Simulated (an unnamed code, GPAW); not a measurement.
## SnSeO (model structure) sheet: optical absorption

A sheet has no bulk dielectric constant, so the results for SnSeO (model structure) are given per area. The structure is a model built here, which may or may not match a known phase. The cell is first relaxed with the unnamed code.

Method: DFT, revPBE, plane-wave PAW (GPAW data sets), scalar-relativistic, RPA, optical limit, in GPAW 26.7.0.

## (1) The starting structure

The cell holds 3 atoms: 1 Sn, 1 Se and 1 O. Its edges and angles: a = 3.398 Å, b = 3.398 Å, c = 29.285 Å, α = 90.0°, β = 90.0°, γ = 120.0°. All S replaced by O in a single layer of SnSeS. Vacuum lies along c. The height across the vacuum is the one that the program set for its solve, not the one typed.

## (2) Relaxation

Spectra hang on bond lengths, so the cell is first brought to its minimum.

This step: DFT, revPBE, plane-wave PAW, default files, scalar-relativistic, relaxation (unnamed code).

input.yaml

```yaml
crystal:
  lattice:
    - [3.3976117298, 2.9e-09, 0.0]
    - [-1.6988058674, 2.9424180687, 0.0]
    - [0.0, 0.0, 19.0352208]
  atoms:
    - { symbol: Sn, position: [0.3333333333, 0.6666666667, 0.49653545] }
    - { symbol: Se, position: [0.0, 0.0, 0.57203853] }
    - { symbol: O, position: [0.6666666667, 0.3333333333, 0.42796147] }
  periodic: [true, true, false]
kpoints:
  mp_grid: { grid: [8, 8, 1] }
scf:
  occupations: { method: fermi_dirac, width: 0.05 }
hamiltonian:
  xc: revpbe
output:
  forces: true
  stress: true
relax:
  f_tol: 0.02
  max_steps: 50
  cell: {}
```

Command:

```
dft run input.yaml --threads 1 --pin off --max-ram 4096MiB --backend cpu --events-out ev --progress --plain --runs-dir out
```

Numbers of over 12 decimals in the logs are rounded to 6 here.

The log of the run:

```text
Warning: crystal.periodic: the lattice vector that does not repeat stood 0.000° off the slab's normal, 19.035 Å along it as the deck builds it. The run solves the slab on a vector along the normal, 29.285 Å long, with every atom where it was (on the deck's vector they left 16.29 Å outside them, and the widest stretch free of ions among them is 1.44 Å). A fractional position that the run reports is one of the run's ce [...]
crystal.periodic: the lattice vector that does not repeat stood 0.000° off the slab's normal, 19.035 Å along it as the deck builds it. The run solves the slab on a vector along the normal, 29.285 Å long, with every atom where it was (on the deck's vector they left 16.29 Å outside them, and the widest stretch free of ions among them is 1.44 Å). A fractional position that the run reports is one of the run's cell, which [...]
Engine: dft, aarch64-unknown-linux-gnu
Pseudopotentials: kind: paw
Pseudopotential: Sn, paw, valence charge 14, recommended cutoff 420 eV (normal), Sn.paw
Pseudopotential: Se, paw, valence charge 16, recommended cutoff 420 eV (normal), Se.paw
Pseudopotential: O, paw, valence charge 6, recommended cutoff 420 eV (normal), O.paw
Functional definition: revPBE
  parameter kappa = 1.245
  parameter beta = 0.066725
  exchange = pbe_x(kappa = kappa, mu = beta*pi^2/3)
  correlation = pbe_c(beta = beta)
Crystal: 3 atoms, lattice volume = 292.769 Å³
Basis set: ecut = 420 eV, 5725 PW (Γ), exchange–correlation on 48×48×400 points (8 copies of the dense FFT grid, shifted against one another)
Bands: 22, of which v1, the nominal top of the filled ones, is band 18 counted from 1 (17 counted from 0)
Symmetry: 6 space group operations
Space group: P3m1 (ITA 156), of the structure as read, at distance tolerance 6.6e-5 Å
k-points: 10 of 64 (time reversal used)
Non-local potential: Sn, projectors of the file, l = 0: 2, l = 1: 2, l = 2: 2, l = 3: 2
Non-local potential: Se, projectors of the file, l = 0: 2, l = 1: 2, l = 2: 3, l = 3: 1
Non-local potential: O, projectors of the file, l = 0: 2, l = 1: 2, l = 2: 1
PAW form: soft (Blöchl's): semilocal exchange-correlation on the pseudo side does not see the compensation charge
PAW frozen core: Sn, regenerated for the run's functional, and the local potential with it (the file was generated under x = pbe(κ = 0.804, μ = 0.219515), c = pbe(β = 0.066725))
PAW frozen core: Se, regenerated for the run's functional, and the local potential with it (the file was generated under x = pbe(κ = 0.804, μ = 0.219515), c = pbe(β = 0.066725))
PAW frozen core: O, regenerated for the run's functional, and the local potential with it (the file was generated under x = pbe(κ = 0.804, μ = 0.219515), c = pbe(β = 0.066725))
PAW one-centre angular grid: Sn, 590 points (default); XC on 64 Gauss nodes
PAW one-centre angular grid: Se, 590 points (default); XC on 64 Gauss nodes
PAW one-centre angular grid: O, 110 points (default); XC on 64 Gauss nodes
Initial density: superposition of atomic densities (neutral atoms: chi_scale 0, normalization atom), corrected by the library's trained network
Initial wavefunctions: pseudopotential atomic-orbital guess
Functional: x = revpbe(κ = 1.245, μ = 0.219515), c = pbe(β = 0.066725)
SCF iter   1: F=—  HF=-12070.624749 eV  |F-HF|=—  |Δ(HF+E_count)|=         —  Δρ=1.72e-3  dr2=1.30e-2  ethr=1.77e-3  ⟨swp⟩=13.3  Hψ=1776  notcnv=0
preconditioner: auto → none  [insulator: Δε(μ)=1.893 eV  Ē_g=16.862 eV  σ=0.050 eV  W_gap=1.00  n_scr=16 (ndim 8)  ℏωp=11.1 eV  f_vac=0.794  D(μ)=0.00/eV (n_scr^D=0)  ε∞_Penn≈1.4]
SCF iter   2: F=—  HF=-12070.631494 eV  |F-HF|=—  |Δ(HF+E_count)|=   6.74e-3  Δρ=2.32e-3  dr2=7.79e-2  ethr=3.61e-5  ⟨swp⟩=5.1  Hψ=774  notcnv=0
SCF iter   3: F=—  HF=-12070.624769 eV  |F-HF|=—  |Δ(HF+E_count)|=   6.73e-3  Δρ=1.56e-3  dr2=1.78e-2  ethr=3.61e-5  ⟨swp⟩=4.2  Hψ=476  notcnv=0
SCF iter   4: F=—  HF=-12070.623139 eV  |F-HF|=—  |Δ(HF+E_count)|=   1.63e-3  Δρ=3.53e-4  dr2=6.77e-4  ethr=3.61e-5  ⟨swp⟩=3.0  Hψ=346  notcnv=0
SCF iter   5: F=—  HF=-12070.623241 eV  |F-HF|=—  |Δ(HF+E_count)|=   1.02e-4  Δρ=1.31e-4  dr2=4.53e-5  ethr=1.88e-6  ⟨swp⟩=3.7  Hψ=428  notcnv=0
SCF iter   6: F=—  HF=-12070.623332 eV  |F-HF|=—  |Δ(HF+E_count)|=   9.06e-5  Δρ=3.57e-5  dr2=2.53e-6  ethr=1.26e-7  ⟨swp⟩=3.5  Hψ=466  notcnv=0
SCF iter   7: F=—  HF=-12070.623347 eV  |F-HF|=—  |Δ(HF+E_count)|=   1.55e-5  Δρ=9.29e-6  dr2=1.81e-7  ethr=7.03e-9  ⟨swp⟩=3.9  Hψ=540  notcnv=0
SCF iter   8: F=-12070.623348 eV  HF=-12070.623348 eV  |F-HF|=1.64e-8  |Δ(HF+E_count)|=   5.05e-7  Δρ=2.28e-6  dr2=1.12e-8  ethr=2.78e-10  ⟨swp⟩=7.7  Hψ=1015  notcnv=0
SCF 1 converged in 8 iterations: F = -12070.623348 eV  dr2 = 1.12e-8
  greatest PAW one-centre occupation: 1.000 electrons in one spin orbital (limit 2), on the Se atom at site 1 (counted from 0), in its partial waves of l = 2
relax step   1: F+E_penalty+E_count = -12070.62334754 eV  Δ(F+E_penalty+E_count) = +0.000e0 eV  max|allowed force component| = 7.204e0 eV/Å  Δτ_max = 0.0000 Å  P = +10.694 N/m  Ω = 292.769 Å³  fix = [c, alpha, beta]  reactions: c +0.000 N/m  (8 SCF iters, dr2 threshold 1.00e-7 eV, accepted)
Crystal: 3 atoms, lattice volume = 296.985 Å³
Basis set: ecut = 420 eV, 5773 PW (Γ), exchange–correlation on 48×48×400 points (8 copies of the dense FFT grid, shifted against one another)
Initial density: handed on by an earlier stage of this run
Initial wavefunctions: those handed on with the density
SCF iter   1: F=—  HF=-12071.999525 eV  |F-HF|=—  |Δ(HF+E_count)|=         —  Δρ=9.45e-3  dr2=1.52e0  ethr=3.10e-3  ⟨swp⟩=10.9  Hψ=1400  notcnv=0
preconditioner: auto → none  [insulator: Δε(μ)=0.427 eV  Ē_g=16.816 eV  σ=0.050 eV  W_gap=0.97  n_scr=16 (ndim 8)  ℏωp=11.0 eV  f_vac=0.789  D(μ)=0.02/eV (n_scr^D=0)  ε∞_Penn≈1.4]
SCF iter   2: F=—  HF=-12073.692907 eV  |F-HF|=—  |Δ(HF+E_count)|=    1.69e0  Δρ=3.38e-2  dr2=2.25e1  ethr=3.10e-3  ⟨swp⟩=6.5  Hψ=644  notcnv=0  defer=1  recentre
preconditioner: auto → LDOS  [insulator: Δε(μ)=0.225 eV  Ē_g=17.204 eV  σ=0.050 eV  W_gap=0.64  n_scr=16 (ndim 8)  ℏωp=11.0 eV  f_vac=0.791  D(μ)=2.10/eV (n_scr^D=10)  ε∞_Penn≈1.4  β→1.0]
SCF iter   3: F=—  HF=-12071.836389 eV  |F-HF|=—  |Δ(HF+E_count)|=    1.86e0  Δρ=6.11e-3  dr2=4.94e-1  ethr=3.10e-3  ⟨swp⟩=5.0  Hψ=578  notcnv=0  defer=1
SCF iter   4: F=—  HF=-12071.758435 eV  |F-HF|=—  |Δ(HF+E_count)|=   7.80e-2  Δρ=3.00e-3  dr2=5.78e-2  ethr=1.37e-3  ⟨swp⟩=3.2  Hψ=409  notcnv=0
SCF iter   5: F=—  HF=-12071.746970 eV  |F-HF|=—  |Δ(HF+E_count)|=   1.15e-2  Δρ=8.83e-4  dr2=4.83e-3  ethr=1.60e-4  ⟨swp⟩=4.3  Hψ=542  notcnv=0
[...]
SCF iter   2: F=—  HF=-12071.864274 eV  |F-HF|=—  |Δ(HF+E_count)|=   6.83e-3  Δρ=1.92e-3  dr2=2.53e-2  ethr=1.51e-4  ⟨swp⟩=4.3  Hψ=584  notcnv=0
SCF iter   3: F=—  HF=-12071.857166 eV  |F-HF|=—  |Δ(HF+E_count)|=   7.11e-3  Δρ=1.07e-3  dr2=4.93e-3  ethr=7.03e-5  ⟨swp⟩=3.4  Hψ=422  notcnv=0
SCF iter   4: F=—  HF=-12071.856059 eV  |F-HF|=—  |Δ(HF+E_count)|=   1.11e-3  Δρ=3.15e-4  dr2=4.64e-4  ethr=1.37e-5  ⟨swp⟩=2.8  Hψ=375  notcnv=0
SCF iter   5: F=—  HF=-12071.855998 eV  |F-HF|=—  |Δ(HF+E_count)|=   6.08e-5  Δρ=9.78e-5  dr2=7.28e-5  ethr=1.29e-6  ⟨swp⟩=3.1  Hψ=384  notcnv=0
SCF iter   6: F=—  HF=-12071.855947 eV  |F-HF|=—  |Δ(HF+E_count)|=   5.09e-5  Δρ=4.49e-5  dr2=8.03e-6  ethr=2.02e-7  ⟨swp⟩=2.3  Hψ=308  notcnv=0
SCF iter   7: F=-12071.855948 eV  HF=-12071.855948 eV  |F-HF|=4.04e-7  |Δ(HF+E_count)|=   9.43e-7  Δρ=8.51e-6  dr2=1.96e-7  ethr=8.33e-10  ⟨swp⟩=6.3  Hψ=1281  notcnv=0
SCF 3 converged in 7 iterations: F = -12071.855948 eV  dr2 = 1.96e-7
relax step   3: F+E_penalty+E_count = -12071.85594843 eV  Δ(F+E_penalty+E_count) = -1.088e-1 eV  max|allowed force component| = 4.290e-1 eV/Å  Δτ_max = 0.0941 Å  P = +0.920 N/m  Ω = 320.160 Å³  energy of the carried Pulay correction = -8.225e-3 eV  fix = [c, alpha, beta]  reactions: c +0.000 N/m  (7 SCF iters, dr2 threshold 3.00e-7 eV, accepted)
[...]
relax step   4: F+E_penalty+E_count = -12071.86529789 eV  Δ(F+E_penalty+E_count) = -9.349e-3 eV  max|allowed force component| = 1.556e-1 eV/Å  Δτ_max = 0.0200 Å  P = +0.214 N/m  Ω = 321.521 Å³  energy of the carried Pulay correction = -8.614e-3 eV  fix = [c, alpha, beta]  reactions: c +0.000 N/m  (6 SCF iters, dr2 threshold 3.00e-7 eV, accepted)
[...]
relax step   5: F+E_penalty+E_count = -12071.86648189 eV  Δ(F+E_penalty+E_count) = -1.184e-3 eV  max|allowed force component| = 2.910e-2 eV/Å  Δτ_max = 0.0119 Å  P = -0.019 N/m  Ω = 321.713 Å³  energy of the carried Pulay correction = -8.669e-3 eV  fix = [c, alpha, beta]  reactions: c -0.000 N/m  (6 SCF iters, dr2 threshold 3.00e-7 eV, accepted)
[...]
relax step   6: F+E_penalty+E_count = -12071.86650927 eV  Δ(F+E_penalty+E_count) = -2.738e-5 eV  max|allowed force component| = 6.841e-4 eV/Å  Δτ_max = 0.0018 Å  P = +0.000 N/m  Ω = 321.750 Å³  energy of the carried Pulay correction = -8.680e-3 eV  fix = [c, alpha, beta]  reactions: c +0.000 N/m  (5 SCF iters, dr2 threshold 5.29e-8 eV, accepted)
[...]
relax step   7: F+E_penalty+E_count = -12071.88117281 eV  Δ(F+E_penalty+E_count) = -1.466e-2 eV  max|allowed force component| = 2.007e-3 eV/Å  Δτ_max = 0.0000 Å  P = +0.203 N/m  Ω = 321.750 Å³  fix = [c, alpha, beta]  reactions: c +0.000 N/m  stress off target by 2.03e-1 N/m on what of the cell is left free  SCF on the basis re-selected at this cell (its energy is not comparable with the rows above)  (9 SCF iters)
[...]
relax step   8: F+E_penalty+E_count = -12071.88106607 eV  Δ(F+E_penalty+E_count) = +1.067e-4 eV  max|allowed force component| = 1.047e-3 eV/Å  Δτ_max = 0.0034 Å  P = -0.008 N/m  Ω = 323.177 Å³  energy of the carried Pulay correction = -4.087e-4 eV  fix = [c, alpha, beta]  reactions: c -0.000 N/m  (5 SCF iters, dr2 threshold 6.32e-8 eV, accepted)
iter 1 solved again at ethr=1.38e-6 eV; its pass at ethr=3.10e-3 eV (dr2=4.99e-4 eV) is discarded
SCF iter   1: F=—  HF=-12071.878951 eV  |F-HF|=—  |Δ(HF+E_count)|=         —  Δρ=6.91e-5  dr2=4.48e-7  ethr=1.38e-6  ⟨swp⟩=4.8  Hψ=2329  notcnv=0
eigensolver tolerance schedule: the retry pair's looser diagonalisation over-reported the residual by 1112.35 of it (diagonalisation noise at 0.99 of the residual, at the tolerance the schedule requests for it); recorded, not acted on — ethr = c·dr2/N_el stays at c = 1.0e-1
preconditioner: auto → LDOS  [insulator: Δε(μ)=0.408 eV  Ē_g=16.681 eV  σ=0.050 eV  W_gap=0.58  n_scr=16 (ndim 8)  ℏωp=10.5 eV  f_vac=0.795  D(μ)=0.40/eV (n_scr^D=4)  ε∞_Penn≈1.4  β→1.0]
SCF iter   2: F=—  HF=-12071.881489 eV  |F-HF|=—  |Δ(HF+E_count)|=   2.54e-3  Δρ=6.09e-6  dr2=2.27e-7  ethr=1.24e-9  ⟨swp⟩=5.5  Hψ=747  notcnv=0
SCF iter   3: F=—  HF=-12071.881475 eV  |F-HF|=—  |Δ(HF+E_count)|=   1.46e-5  Δρ=6.39e-6  dr2=1.64e-7  ethr=6.30e-10  ⟨swp⟩=3.7  Hψ=523  notcnv=0
SCF iter   4: F=—  HF=-12071.881488 eV  |F-HF|=—  |Δ(HF+E_count)|=   1.36e-5  Δρ=1.11e-6  dr2=2.21e-8  ethr=4.56e-10  ⟨swp⟩=2.7  Hψ=290  notcnv=0
SCF iter   5: F=—  HF=-12071.881489 eV  |F-HF|=—  |Δ(HF+E_count)|=   8.77e-7  Δρ=8.75e-7  dr2=4.09e-9  ethr=6.15e-11  ⟨swp⟩=3.5  Hψ=405  notcnv=0
SCF iter   6: F=—  HF=-12071.881490 eV  |F-HF|=—  |Δ(HF+E_count)|=   4.10e-7  Δρ=2.97e-7  dr2=2.77e-10  ethr=1.13e-11  ⟨swp⟩=2.4  Hψ=336  notcnv=0
SCF iter   7: F=—  HF=-12071.881490 eV  |F-HF|=—  |Δ(HF+E_count)|=   9.94e-8  Δρ=6.78e-8  dr2=1.99e-11  ethr=1.00e-12  ⟨swp⟩=3.2  Hψ=379  notcnv=0
SCF iter   8: F=-12071.881490 eV  HF=-12071.881490 eV  |F-HF|=1.42e-8  |Δ(HF+E_count)|=   6.00e-9  Δρ=1.15e-8  dr2=3.81e-13  ethr=1.00e-12  ⟨swp⟩=9.4  Hψ=1279  notcnv=0
SCF 9 converged in 8 iterations: F = -12071.881490 eV  dr2 = 3.81e-13
relax step   9: F+E_penalty+E_count = -12071.88148981 eV  Δ(F+E_penalty+E_count) = -4.237e-4 eV  max|allowed force component| = 1.235e-3 eV/Å  Δτ_max = 0.0000 Å  P = -0.007 N/m  Ω = 323.177 Å³  fix = [c, alpha, beta]  reactions: c -0.000 N/m  stress off target by 6.64e-3 N/m on what of the cell is left free  SCF on the basis re-selected at this cell (its energy is not comparable with the rows above)  (8 SCF iters)
basis re-selected at this cell: Δ(F+E_penalty+E_count) = -4.237e-4 eV, ΔP = +0.002 N/m vs the last step (what re-selecting the basis moved, of the pressure what is left beyond the Pulay correction that the steps carried, after the strain that the cell walked since its last selection, with what the two solves' SCF thresholds leave and, on support functions, any second-order correction that the steps lacked; it is no m [...]
SCF converged after 8 iterations
Free energy (F): -12071.881490 eV
Harris-Foulkes:  -12071.881490 eV  (|F-HF|=1.42e-8)
Internal energy: -12071.878178 eV  (E = F + TS)
E sigma→0 (E₀):  -12071.879834 eV
Entropy (-TS):   -0.003312 eV (-1.104 meV/atom)
Fermi energy:    -5.361289 eV
--- Per-component energies (eV) ---
  E_band       = -987.238343
  E_kinetic    = 478.412395
  E_local      = -67452.201323  (includes V_loc(G=0)·N_el)
  E_nonlocal   = -581.008636
  E_hartree    = 33515.838858
  E_xc         = -558.866175
  E_vxc        = -285.045930  (∫ρ·V_xc dr)
  E_paw        = -6221.966088  (= ΣΔE_a)
  E_vpaw       = -179.074285  (= ΣTr[D̂ρ^β])
  E_aug_tail   = 0.001733  (compensation charges beyond the density's cutoff)
  E_ewald      = 28748.104942
  E_core_change = -0.193885  (= ΣΔE_core)
  E_smearing   = -0.003312  (= −TS)
  E_closure    = -0.000000  (closes the sum)
  Σ components = -12071.881490   (vs F -12071.881490, Δ=0.00e0)
--- Forces (eV/Å), atoms counted from 1 ---
  atom   1  Sn    -0.00000000     0.00000000    -0.00023408
  atom   2  Se     0.00000000    -0.00000000    -0.00100071
  atom   3  O      0.00000000     0.00000000     0.00123477
  max |Σ_I F_I| component: 2.83e-8 eV/Å
--- 2D stress c σ (N/m, compression-positive) ---
       -0.006644      -0.000000      -0.000000
       -0.000000      -0.006644       0.000000
       -0.000000       0.000000      -0.000000
  P = ½ c Tr σ = -0.0066 N/m
--- Relaxed structure (7 steps of the walk, 7 accepted, 2 SCFs on fresh bases) ---
  F+E_penalty+E_count = -12071.88148981 eV   max|allowed force component| = 1.235e-3 eV/Å   (the final SCF, on the basis selected at the relaxed cell)
  cell:  # Å, volume = 323.1772 Å³
    - [3.569701, 3.0399254242955685e-9, 0]
    - [-1.784851, 3.091452, 0]
    - [0, 0, 29.285077]
  atoms:
    - { symbol: Sn, position: [0.333333, 0.666667, 0.315462] }
    - { symbol: Se, position: [-4.2700659873739274e-19, 4.2700659873739563e-19, 0.373162] }
    - { symbol: O, position: [0.666667, 0.333333, 0.284120] }
```

Elapsed: 50 s, on 1 thread of Arm Neoverse V1, shared host; peak memory 0.47 GiB.

With the open boundary the program solves in a cell lengthened to 29.3 Å along the normal; volumes below are of that cell.

Relaxation path:

```tsv
step	energy less that of the first step (eV)	largest force component (eV/Å)	volume (Å³)
1	0.0000	7.2039	292.77
2	-1.1238	0.4768	296.98
3	-1.2326	0.4290	320.16
4	-1.2420	0.1556	321.52
5	-1.2431	0.0291	321.71
6	-1.2432	0.0007	321.75
7*	-1.2578	0.0020	321.75
8	-1.2577	0.0010	323.18
9*	-1.2581	0.0012	323.18
```

Relaxation steps marked * repeat the geometry before them on a plane-wave basis chosen anew for their cell, so energy and pressure can jump there.

The run keeps the 6 symmetry operations that it works with, so distortions that break them were not tested.

```tsv
cell as run	before	after	change
a (Å)	3.398	3.570	+5.1 %
b (Å)	3.398	3.570	+5.1 %
```

The atoms that moved most (Å, along periodic axes as changes of fractional coordinates times the final cell, across vacuum about the mean position):

```tsv
atom	dx	dy	dz	length
Sn1	0.000	0.000	-0.213	0.213
O3	0.000	0.000	0.174	0.174
Se2	0.000	0.000	0.039	0.039
```

Final coordinates:

```
Sn Se O
1.0
     3.56970    0.00000    0.00000
    -1.78485    3.09145    0.00000
     0.00000    0.00000   29.28508
Sn Se O
1 1 1
Direct
  0.33333 0.66667 0.31546
  0.00000 0.00000 0.37316
  0.66667 0.33333 0.28412
```

The relaxation ends with a largest force component of 0.0012 eV/Å.

(Part 1 of 2 ends here.)

[Machine, clock and banner lines and Python warnings are left out of the logs.]

[Logs are printed without paths, hosts, clocks, repeated set-up lines and the standing remarks that a program may print on its own settings, such as how far it seeks lower states.]

[Hosts, paths, dates, database ids (printed as entryN), source tags and the programs' standing remarks are cut or masked in the printed files.]
